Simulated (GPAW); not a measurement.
**BN: what the settings do to the optical spectrum**

How far do the settings move the optical read-outs of BN? The cell comes from an older database entry, whose edges can differ from later determinations, mostly by under a per cent.

Calculated with GPAW 26.7.0; DFT, PBE, plane-wave PAW (GPAW data sets), scalar-relativistic, RPA, optical limit.

The database entry behind the starting cell differs from later determinations by our own check (about 0.3 % short, minor phase), so it need not match the best structure at ambient conditions.

### Step 1. The starting structure

It takes space group P6_3/mmc (No. 194, hexagonal). Conventional cell: a = 2.498 Å, b = 2.498 Å, c = 6.636 Å, α = 90.00°, β = 90.00°, γ = 120.00°. N has 3 B at 1.44 Å nearest. B has 3 N at 1.44 Å nearest. Farther neighbours and most contacts between anions are not listed.

Structure file:

```xyz
4
Lattice="2.4982 0.0000 0.0000 -1.2491 2.1635 0.0000 0.0000 0.0000 6.6357" Properties=species:S:1:pos:R:3 pbc="T T T"
N     1.2491    0.7212    1.6589
N     0.0000    1.4424    4.9768
B     1.2491    0.7212    4.9768
B     0.0000    1.4424    1.6589
```

### Step 2. Dielectric function, RPA

Local fields let the induced charge screen the field inside the cell, which as a rule lowers ε, most along directions where the density is uneven.

df.py

```python
from gpaw.response.df import DielectricFunction

df = DielectricFunction('full.gpw', frequencies={'type': 'nonlinear', 'domega0': 0.03, 'omega2': 8},
                        ecut=50,
                        eta=0.15,
                        nbands=27,
                        txt='df.txt')
for direction in ['x', 'z']:
    df.get_dielectric_function(xc='RPA', direction=direction, filename=f'df_{direction}.csv')
```

The run is started by

```bash
OMP_NUM_THREADS=1 python df.py
```

Numbers of over 12 decimals in the logs are rounded to 6 here.

Log:

```text
Using integrator: PointIntegrator
NonLinearFrequencyDescriptor(from 0.000 to 51.823 eV, 470 points)
Nonperiodic BCs:  [False False False]
Using integrator: PointIntegrator
NonLinearFrequencyDescriptor(from 0.000 to 51.823 eV, 470 points)
Nonperiodic BCs:  [False False False]

Calculating chi0 body with:
    Ground state adapter containing:
    Number of spins: 1
    Number of kpoints: 1125
    Number of irreducible kpoints: 119
    Number of completely occupied states: 8
    Number of partially occupied states: 8

    Linear response parametrization:
    q_c: [0.0, 0.0, 0.0]
[...]
Calculating chi0 optical extensions with:
    Ground state adapter containing:
    Number of spins: 1
    Number of kpoints: 1125
    Number of irreducible kpoints: 119
    Number of completely occupied states: 8
    Number of partially occupied states: 8

    Linear response parametrization:
    Number of frequency points: 470
    Planewave cutoff: 50.0
    Number of bands: 27
    Number of planewaves: 37
    Broadening (eta): 0.15
Integrating chi0 head and wings.

Symmetries of q_c:
    Direct symmetries (Uq -> q): 12
    Indirect symmetries (TUq -> q): 0
In total 12 allowed symmetries.

119 groups of equivalent kpoints. 89.422222% reduction.

Integral kind: spectral function wings
```

Elapsed: 5.7 s, on 1 thread of AMD EPYC 9R14 (Zen 4), shared host; peak memory 0.24 GiB.

Read-outs, printed or worked out from the files:

```
electronic dielectric constant ε∞, mean over x, y and z (by symmetry where fewer were run) : 3.927
main peak of Im epsilon, first axis                                                        : 5.878 eV
centre of weight of the strongest loss peak in the window                                  : 8.030 eV
```

The Im ε has structure finer than the step of the table below, so its rows give means over 0.5 eV, whole bins alone (the curve runs from 0 to 14.0 eV). Peaks (eV: height): E ∥ x 5.87: 10.9; E ∥ z 4.89: 1.11, 10.31: 5.90.

Values under the direct gap are tails of Lorentzian lines. Table of Im ε by photon energy; means over each step:

| photon energy (eV) | E ∥ x | E ∥ z |
| --- | --- | --- |
| 0.5 | 0.0107 | 0.00250 |
| 1.0 | 0.0225 | 0.00517 |
| 1.5 | 0.0365 | 0.00825 |
| 2.0 | 0.0548 | 0.0121 |
| 2.5 | 0.0811 | 0.0174 |
| 3.0 | 0.123 | 0.0256 |
| 3.5 | 0.204 | 0.0412 |
| 4.0 | 0.413 | 0.0847 |
| 4.5 | 1.76 | 0.423 |
| 5.0 | 5.37 | 1.03 |
| 5.5 | 8.22 | 1.01 |
| 6.0 | 9.01 | 0.750 |
| 6.5 | 4.96 | 0.549 |
| 7.0 | 3.09 | 0.506 |
| 7.5 | 2.39 | 0.407 |
| 8.0 | 1.33 | 0.361 |
| 8.5 | 1.28 | 0.430 |
| 9.0 | 1.02 | 0.683 |
| 9.5 | 0.688 | 2.08 |
| 10.0 | 0.740 | 4.22 |
| 10.5 | 0.707 | 4.12 |
| 11.0 | 0.741 | 2.64 |
| 11.5 | 0.840 | 2.12 |
| 12.0 | 0.884 | 1.87 |
| 12.5 | 1.13 | 1.17 |
| 13.0 | 3.25 | 1.10 |
| 13.5 | 6.05 | 1.13 |

### Step 3. Scissors of 0.4 eV

A scissors shift moves all empty bands up rigidly, as a cheap stand-in for the quasiparticle correction.

Edit df.py of step 2 so:

```diff
@@ -6,2 +6,3 @@
                         nbands=27,
+                        eshift=0.4,
                         txt='df.txt')
```

The run is started by

```bash
OMP_NUM_THREADS=1 python df.py
```

Log:

```text
Using integrator: PointIntegrator
NonLinearFrequencyDescriptor(from 0.000 to 51.823 eV, 470 points)
Nonperiodic BCs:  [False False False]
Using integrator: PointIntegrator
NonLinearFrequencyDescriptor(from 0.000 to 51.823 eV, 470 points)
Nonperiodic BCs:  [False False False]

Calculating chi0 body with:
    Ground state adapter containing:
    Number of spins: 1
    Number of kpoints: 1125
    Number of irreducible kpoints: 119
    Number of completely occupied states: 8
    Number of partially occupied states: 8

    Linear response parametrization:
    q_c: [0.0, 0.0, 0.0]
[...]
Calculating chi0 optical extensions with:
    Ground state adapter containing:
    Number of spins: 1
    Number of kpoints: 1125
    Number of irreducible kpoints: 119
    Number of completely occupied states: 8
    Number of partially occupied states: 8

    Linear response parametrization:
    Number of frequency points: 470
    Planewave cutoff: 50.0
    Number of bands: 27
    Number of planewaves: 37
    Broadening (eta): 0.15
Integrating chi0 head and wings.

Symmetries of q_c:
    Direct symmetries (Uq -> q): 12
    Indirect symmetries (TUq -> q): 0
In total 12 allowed symmetries.

119 groups of equivalent kpoints. 89.422222% reduction.

Integral kind: spectral function wings
```

Run time: 5.9 s. Hardware: 1 thread; peak memory 0.24 GiB.

This step gave:

```
electronic dielectric constant ε∞, mean over x, y and z (by symmetry where fewer were run) : 3.796
main peak of Im epsilon, first axis                                                        : 6.276 eV
centre of weight of the strongest loss peak in the window                                  : 8.464 eV
```

The runs together, line E ∥ x. Table of Im ε, E ∥ x by photon energy; read off at these points:

| photon energy (eV) | base run | scissors of 0.4 eV |
| --- | --- | --- |
| 0.00 | 0 | 0 |
| 0.50 | 0.0107 | 0.00882 |
| 1.00 | 0.0224 | 0.0183 |
| 1.50 | 0.0363 | 0.0294 |
| 2.00 | 0.0545 | 0.0433 |
| 2.50 | 0.0805 | 0.0620 |
| 3.00 | 0.122 | 0.0899 |
| 3.50 | 0.200 | 0.136 |
| 4.00 | 0.392 | 0.226 |
| 4.50 | 1.46 | 0.471 |
| 5.00 | 5.22 | 2.28 |
| 5.50 | 7.53 | 6.03 |
| 5.87 | 10.9 | 7.32 |
| 6.00 | 9.67 | 8.92 |
| 6.28 | 5.56 | 10.9 |
| 6.50 | 5.01 | 7.64 |
| 7.00 | 2.91 | 5.00 |
| 7.50 | 2.68 | 2.82 |
| 8.00 | 1.27 | 2.32 |
| 8.50 | 1.30 | 1.26 |
| 9.00 | 1.07 | 1.25 |
| 9.50 | 0.667 | 0.882 |
| 10.00 | 0.743 | 0.673 |
| 10.50 | 0.700 | 0.757 |
| 11.00 | 0.770 | 0.646 |
| 11.50 | 0.842 | 0.819 |
| 12.00 | 0.841 | 0.856 |
| 12.50 | 0.999 | 0.888 |
| 13.00 | 3.23 | 1.14 |
| 13.50 | 6.01 | 3.91 |

ε∞ goes from 3.93 to 3.80, the main peak goes from 5.88 to 6.28 eV and the centre of weight of the strongest loss peak goes from 8.03 to 8.46 eV, at about the same cost.

### Step 4. Scissors of 0.8 eV

The gap is opened by hand; the transitions move up and the static response falls.

Edit df.py of step 3 so:

```diff
@@ -6,3 +6,3 @@
                         nbands=27,
-                        eshift=0.4,
+                        eshift=0.8,
                         txt='df.txt')
```

The run is started by

```bash
OMP_NUM_THREADS=1 python df.py
```

Log:

```text
Using integrator: PointIntegrator
NonLinearFrequencyDescriptor(from 0.000 to 51.823 eV, 470 points)
Nonperiodic BCs:  [False False False]
Using integrator: PointIntegrator
NonLinearFrequencyDescriptor(from 0.000 to 51.823 eV, 470 points)
Nonperiodic BCs:  [False False False]

Calculating chi0 body with:
    Ground state adapter containing:
    Number of spins: 1
    Number of kpoints: 1125
    Number of irreducible kpoints: 119
    Number of completely occupied states: 8
    Number of partially occupied states: 8

    Linear response parametrization:
    q_c: [0.0, 0.0, 0.0]
[...]
Calculating chi0 optical extensions with:
    Ground state adapter containing:
    Number of spins: 1
    Number of kpoints: 1125
    Number of irreducible kpoints: 119
    Number of completely occupied states: 8
    Number of partially occupied states: 8

    Linear response parametrization:
    Number of frequency points: 470
    Planewave cutoff: 50.0
    Number of bands: 27
    Number of planewaves: 37
    Broadening (eta): 0.15
Integrating chi0 head and wings.

Symmetries of q_c:
    Direct symmetries (Uq -> q): 12
    Indirect symmetries (TUq -> q): 0
In total 12 allowed symmetries.

119 groups of equivalent kpoints. 89.422222% reduction.

Integral kind: spectral function wings
```

It took 5.8 s on 1 thread; peak memory 0.24 GiB.

Read-outs, printed or worked out from the files:

| Item | Value |
| --- | --- |
| electronic dielectric constant ε∞, mean over x, y and z (by symmetry where fewer were run) | 3.679 |
| main peak of Im epsilon, first axis | 6.680 eV |
| centre of weight of the strongest loss peak in the window | 8.893 eV |

The runs together, line E ∥ x. The Im ε, E ∥ x by photon energy; read off at these points:

| photon energy (eV) | base run | scissors of 0.8 eV |
| --- | --- | --- |
| 0.00 | 0 | 0 |
| 0.50 | 0.0107 | 0.00737 |
| 1.00 | 0.0224 | 0.0152 |
| 1.50 | 0.0363 | 0.0242 |
| 2.00 | 0.0545 | 0.0351 |
| 2.50 | 0.0805 | 0.0493 |
| 3.00 | 0.122 | 0.0691 |
| 3.50 | 0.200 | 0.0993 |
| 4.00 | 0.392 | 0.151 |
| 4.50 | 1.46 | 0.257 |
| 5.00 | 5.22 | 0.582 |
| 5.50 | 7.53 | 3.32 |
| 5.87 | 10.9 | 5.76 |
| 6.00 | 9.67 | 6.93 |
| 6.50 | 5.01 | 10.2 |
| 6.66 | 4.72 | 10.9 |
| 7.00 | 2.91 | 6.32 |
| 7.50 | 2.68 | 4.47 |
| 8.00 | 1.27 | 2.64 |
| 8.50 | 1.30 | 1.83 |
| 9.00 | 1.07 | 1.27 |
| 9.50 | 0.667 | 1.19 |
| 10.00 | 0.743 | 0.767 |
| 10.50 | 0.700 | 0.686 |
| 11.00 | 0.770 | 0.799 |
| 11.50 | 0.842 | 0.608 |
| 12.00 | 0.841 | 0.814 |
| 12.50 | 0.999 | 0.858 |
| 13.00 | 3.23 | 0.997 |
| 13.50 | 6.01 | 1.44 |

ε∞ goes from 3.93 to 3.68, the main peak goes from 5.88 to 6.68 eV and the centre of weight of the strongest loss peak goes from 8.03 to 8.89 eV, at about the same cost.

### Step 5. Scissors of 1.2 eV

Edit df.py of step 4 so:

```diff
@@ -6,3 +6,3 @@
                         nbands=27,
-                        eshift=0.8,
+                        eshift=1.2,
                         txt='df.txt')
```

The run is started by

```bash
OMP_NUM_THREADS=1 python df.py
```

Log:

```text
Using integrator: PointIntegrator
NonLinearFrequencyDescriptor(from 0.000 to 51.823 eV, 470 points)
Nonperiodic BCs:  [False False False]
Using integrator: PointIntegrator
NonLinearFrequencyDescriptor(from 0.000 to 51.823 eV, 470 points)
Nonperiodic BCs:  [False False False]

Calculating chi0 body with:
    Ground state adapter containing:
    Number of spins: 1
    Number of kpoints: 1125
    Number of irreducible kpoints: 119
    Number of completely occupied states: 8
    Number of partially occupied states: 8

    Linear response parametrization:
    q_c: [0.0, 0.0, 0.0]
[...]
Calculating chi0 optical extensions with:
    Ground state adapter containing:
    Number of spins: 1
    Number of kpoints: 1125
    Number of irreducible kpoints: 119
    Number of completely occupied states: 8
    Number of partially occupied states: 8

    Linear response parametrization:
    Number of frequency points: 470
    Planewave cutoff: 50.0
    Number of bands: 27
    Number of planewaves: 37
    Broadening (eta): 0.15
Integrating chi0 head and wings.

Symmetries of q_c:
    Direct symmetries (Uq -> q): 12
    Indirect symmetries (TUq -> q): 0
In total 12 allowed symmetries.

119 groups of equivalent kpoints. 89.422222% reduction.

Integral kind: spectral function wings
```

The job ended after 5.8 s (1 thread; peak memory 0.24 GiB).

This step gave:

- electronic dielectric constant ε∞, mean over x, y and z (by symmetry where fewer were run): 3.572
- main peak of Im epsilon, first axis: 7.075 eV
- centre of weight of the strongest loss peak in the window: 9.320 eV

The runs together, line E ∥ x. Table of Im ε, E ∥ x by photon energy; read off at these points:

| photon energy (eV) | base run | scissors of 1.2 eV |
| --- | --- | --- |
| 0.00 | 0 | 0 |
| 0.50 | 0.0107 | 0.00623 |
| 1.00 | 0.0224 | 0.0128 |
| 1.50 | 0.0363 | 0.0202 |
| 2.00 | 0.0545 | 0.0290 |
| 2.50 | 0.0805 | 0.0400 |
| 3.00 | 0.122 | 0.0548 |
| 3.50 | 0.200 | 0.0759 |
| 4.00 | 0.392 | 0.109 |
| 4.50 | 1.46 | 0.167 |
| 5.00 | 5.22 | 0.295 |
| 5.50 | 7.53 | 0.744 |
| 5.87 | 10.9 | 3.02 |
| 6.00 | 9.67 | 4.11 |
| 6.50 | 5.01 | 7.26 |
| 7.00 | 2.91 | 10.7 |
| 7.10 | 2.81 | 10.9 |
| 7.50 | 2.68 | 5.43 |
| 8.00 | 1.27 | 3.81 |
| 8.50 | 1.30 | 2.56 |
| 9.00 | 1.07 | 1.50 |
| 9.50 | 0.667 | 1.33 |
| 10.00 | 0.743 | 1.20 |
| 10.50 | 0.700 | 0.723 |
| 11.00 | 0.770 | 0.693 |
| 11.50 | 0.842 | 0.829 |
| 12.00 | 0.841 | 0.625 |
| 12.50 | 0.999 | 0.816 |
| 13.00 | 3.23 | 0.851 |
| 13.50 | 6.01 | 1.05 |

ε∞ goes from 3.93 to 3.57, the main peak goes from 5.88 to 7.08 eV and the centre of weight of the strongest loss peak goes from 8.03 to 9.32 eV, at about the same cost.

### Step 6. Scissors of 1.6 eV

Edit df.py of step 5 so:

```diff
@@ -6,3 +6,3 @@
                         nbands=27,
-                        eshift=1.2,
+                        eshift=1.6,
                         txt='df.txt')
```

The run is started by

```bash
OMP_NUM_THREADS=1 python df.py
```

Log:

```text
Using integrator: PointIntegrator
NonLinearFrequencyDescriptor(from 0.000 to 51.823 eV, 470 points)
Nonperiodic BCs:  [False False False]
Using integrator: PointIntegrator
NonLinearFrequencyDescriptor(from 0.000 to 51.823 eV, 470 points)
Nonperiodic BCs:  [False False False]

Calculating chi0 body with:
    Ground state adapter containing:
    Number of spins: 1
    Number of kpoints: 1125
    Number of irreducible kpoints: 119
    Number of completely occupied states: 8
    Number of partially occupied states: 8

    Linear response parametrization:
    q_c: [0.0, 0.0, 0.0]
[...]
Calculating chi0 optical extensions with:
    Ground state adapter containing:
    Number of spins: 1
    Number of kpoints: 1125
    Number of irreducible kpoints: 119
    Number of completely occupied states: 8
    Number of partially occupied states: 8

    Linear response parametrization:
    Number of frequency points: 470
    Planewave cutoff: 50.0
    Number of bands: 27
    Number of planewaves: 37
    Broadening (eta): 0.15
Integrating chi0 head and wings.

Symmetries of q_c:
    Direct symmetries (Uq -> q): 12
    Indirect symmetries (TUq -> q): 0
In total 12 allowed symmetries.

119 groups of equivalent kpoints. 89.422222% reduction.

Integral kind: spectral function wings
```

The job ended after 5.8 s (1 thread; peak memory 0.24 GiB).

This step gave:

```
electronic dielectric constant ε∞, mean over x, y and z (by symmetry where fewer were run) : 3.476
main peak of Im epsilon, first axis                                                        : 7.475 eV
centre of weight of the strongest loss peak in the window                                  : 9.744 eV
```

The runs together, line E ∥ x. Im ε, E ∥ x against photon energy; read off at these points:

| photon energy (eV) | base run | scissors of 1.6 eV |
| --- | --- | --- |
| 0.00 | 0 | 0 |
| 0.50 | 0.0107 | 0.00533 |
| 1.00 | 0.0224 | 0.0109 |
| 1.50 | 0.0363 | 0.0171 |
| 2.00 | 0.0545 | 0.0243 |
| 2.50 | 0.0805 | 0.0332 |
| 3.00 | 0.122 | 0.0445 |
| 3.50 | 0.200 | 0.0601 |
| 4.00 | 0.392 | 0.0828 |
| 4.50 | 1.46 | 0.119 |
| 5.00 | 5.22 | 0.186 |
| 5.50 | 7.53 | 0.341 |
| 5.87 | 10.9 | 0.688 |
| 6.00 | 9.67 | 1.01 |
| 6.50 | 5.01 | 4.63 |
| 7.00 | 2.91 | 7.24 |
| 7.50 | 2.68 | 10.9 |
| 8.00 | 1.27 | 4.97 |
| 8.50 | 1.30 | 3.29 |
| 9.00 | 1.07 | 2.65 |
| 9.50 | 0.667 | 1.33 |
| 10.00 | 0.743 | 1.36 |
| 10.50 | 0.700 | 1.20 |
| 11.00 | 0.770 | 0.698 |
| 11.50 | 0.842 | 0.716 |
| 12.00 | 0.841 | 0.768 |
| 12.50 | 0.999 | 0.685 |
| 13.00 | 3.23 | 0.834 |
| 13.50 | 6.01 | 0.841 |

ε∞ goes from 3.93 to 3.48, the main peak goes from 5.88 to 7.48 eV and the centre of weight of the strongest loss peak goes from 8.03 to 9.74 eV, at about the same cost.

### Step 7. Scissors of 2 eV

Edit df.py of step 6 so:

```diff
@@ -6,3 +6,3 @@
                         nbands=27,
-                        eshift=1.6,
+                        eshift=2.0,
                         txt='df.txt')
```

The run is started by

```bash
OMP_NUM_THREADS=1 python df.py
```

Log:

```text
Using integrator: PointIntegrator
NonLinearFrequencyDescriptor(from 0.000 to 51.823 eV, 470 points)
Nonperiodic BCs:  [False False False]
Using integrator: PointIntegrator
NonLinearFrequencyDescriptor(from 0.000 to 51.823 eV, 470 points)
Nonperiodic BCs:  [False False False]

Calculating chi0 body with:
    Ground state adapter containing:
    Number of spins: 1
    Number of kpoints: 1125
    Number of irreducible kpoints: 119
    Number of completely occupied states: 8
    Number of partially occupied states: 8

    Linear response parametrization:
    q_c: [0.0, 0.0, 0.0]
[...]
Calculating chi0 optical extensions with:
    Ground state adapter containing:
    Number of spins: 1
    Number of kpoints: 1125
    Number of irreducible kpoints: 119
    Number of completely occupied states: 8
    Number of partially occupied states: 8

    Linear response parametrization:
    Number of frequency points: 470
    Planewave cutoff: 50.0
    Number of bands: 27
    Number of planewaves: 37
    Broadening (eta): 0.15
Integrating chi0 head and wings.

Symmetries of q_c:
    Direct symmetries (Uq -> q): 12
    Indirect symmetries (TUq -> q): 0
In total 12 allowed symmetries.

119 groups of equivalent kpoints. 89.422222% reduction.

Integral kind: spectral function wings
```

Run time: 5.7 s. Hardware: 1 thread; peak memory 0.24 GiB.

Read-outs, printed or worked out from the files:

```
electronic dielectric constant ε∞, mean over x, y and z (by symmetry where fewer were run) : 3.387
main peak of Im epsilon, first axis                                                        : 7.876 eV
centre of weight of the strongest loss peak in the window                                  : 10.16 eV
```

The runs together, line E ∥ x. Im ε, E ∥ x against photon energy; read off at these points:

| photon energy (eV) | base run | scissors of 2 eV |
| --- | --- | --- |
| 0.00 | 0 | 0 |
| 0.50 | 0.0107 | 0.00460 |
| 1.00 | 0.0224 | 0.00941 |
| 1.50 | 0.0363 | 0.0147 |
| 2.00 | 0.0545 | 0.0207 |
| 2.50 | 0.0805 | 0.0279 |
| 3.00 | 0.122 | 0.0369 |
| 3.50 | 0.200 | 0.0487 |
| 4.00 | 0.392 | 0.0652 |
| 4.50 | 1.46 | 0.0899 |
| 5.00 | 5.22 | 0.131 |
| 5.50 | 7.53 | 0.208 |
| 5.87 | 10.9 | 0.327 |
| 6.00 | 9.67 | 0.400 |
| 6.50 | 5.01 | 1.47 |
| 7.00 | 2.91 | 5.27 |
| 7.50 | 2.68 | 7.56 |
| 7.85 | 1.38 | 10.9 |
| 8.00 | 1.27 | 9.70 |
| 8.50 | 1.30 | 5.07 |
| 9.00 | 1.07 | 2.95 |
| 9.50 | 0.667 | 2.68 |
| 10.00 | 0.743 | 1.29 |
| 10.50 | 0.700 | 1.32 |
| 11.00 | 0.770 | 1.07 |
| 11.50 | 0.842 | 0.674 |
| 12.00 | 0.841 | 0.746 |
| 12.50 | 0.999 | 0.700 |
| 13.00 | 3.23 | 0.776 |
| 13.50 | 6.01 | 0.843 |

ε∞ goes from 3.93 to 3.39, the main peak goes from 5.88 to 7.88 eV and the centre of weight of the strongest loss peak goes from 8.03 to 10.2 eV, at about the same cost.

### Step 8. Runs side by side

Times are for 1 thread of AMD EPYC 9R14 (Zen 4), shared host. The runs compared:

| no. | run | electronic dielectric constant ε∞, mean over x, y and z (by symmetry where fewer were run) | main peak of Im epsilon, first axis (eV) | centre of weight of the strongest loss peak in the window (eV) | time | memory (GiB) |
| --- | --- | --- | --- | --- | --- | --- |
| 1 | dielectric function, RPA | 3.927 | 5.878 | 8.030 | 5.7 s | 0.24 |
| 2 | scissors of 0.4 eV | 3.796 | 6.276 | 8.464 | 5.9 s | 0.24 |
| 3 | scissors of 0.8 eV | 3.679 | 6.680 | 8.893 | 5.8 s | 0.24 |
| 4 | scissors of 1.2 eV | 3.572 | 7.075 | 9.320 | 5.8 s | 0.24 |
| 5 | scissors of 1.6 eV | 3.476 | 7.475 | 9.744 | 5.8 s | 0.24 |
| 6 | scissors of 2 eV | 3.387 | 7.876 | 10.16 | 5.7 s | 0.24 |

### Step 9. Summary of results

```yaml
electronic_dielectric_constant_eps_infinity_mean_over_x_y_and_z_by_symmetry_where_fewer_were_run_rpa: 3.93
main_peak_of_im_epsilon_first_axis: 5.88 eV
centre_of_weight_of_the_strongest_loss_peak_in_the_window_first_axis: 8.03 eV
```

ε∞ moves most in “scissors of 2 eV” (-14 %), “scissors of 1.6 eV” (-11 %) and “scissors of 1.2 eV” (-9 %). Local fields change the static value along x from 4.85 to 4.62 (-5 %). Across the runs of step 8 the electronic dielectric constant ε∞, mean over x, y and z (by symmetry where fewer were run) runs from 3.39 (scissors of 2 eV) to 3.93 (dielectric function, RPA). Excitons and phonon-assisted transitions are missing; PBE gaps are as a rule too small, which pulls the onset down and ε∞ up. The sum runs over mesh points, so small or evenly spaced maxima can still be ripples of the mesh.

[Machine, clock and banner lines and Python warnings are left out of the logs.]

[Logs are printed without paths, hosts, clocks, repeated set-up lines and the standing remarks that a program may print on its own settings, such as how far it seeks lower states.]

[Hosts, paths, dates, database ids (printed as entryN), source tags and the programs' standing remarks are cut or masked in the printed files.]
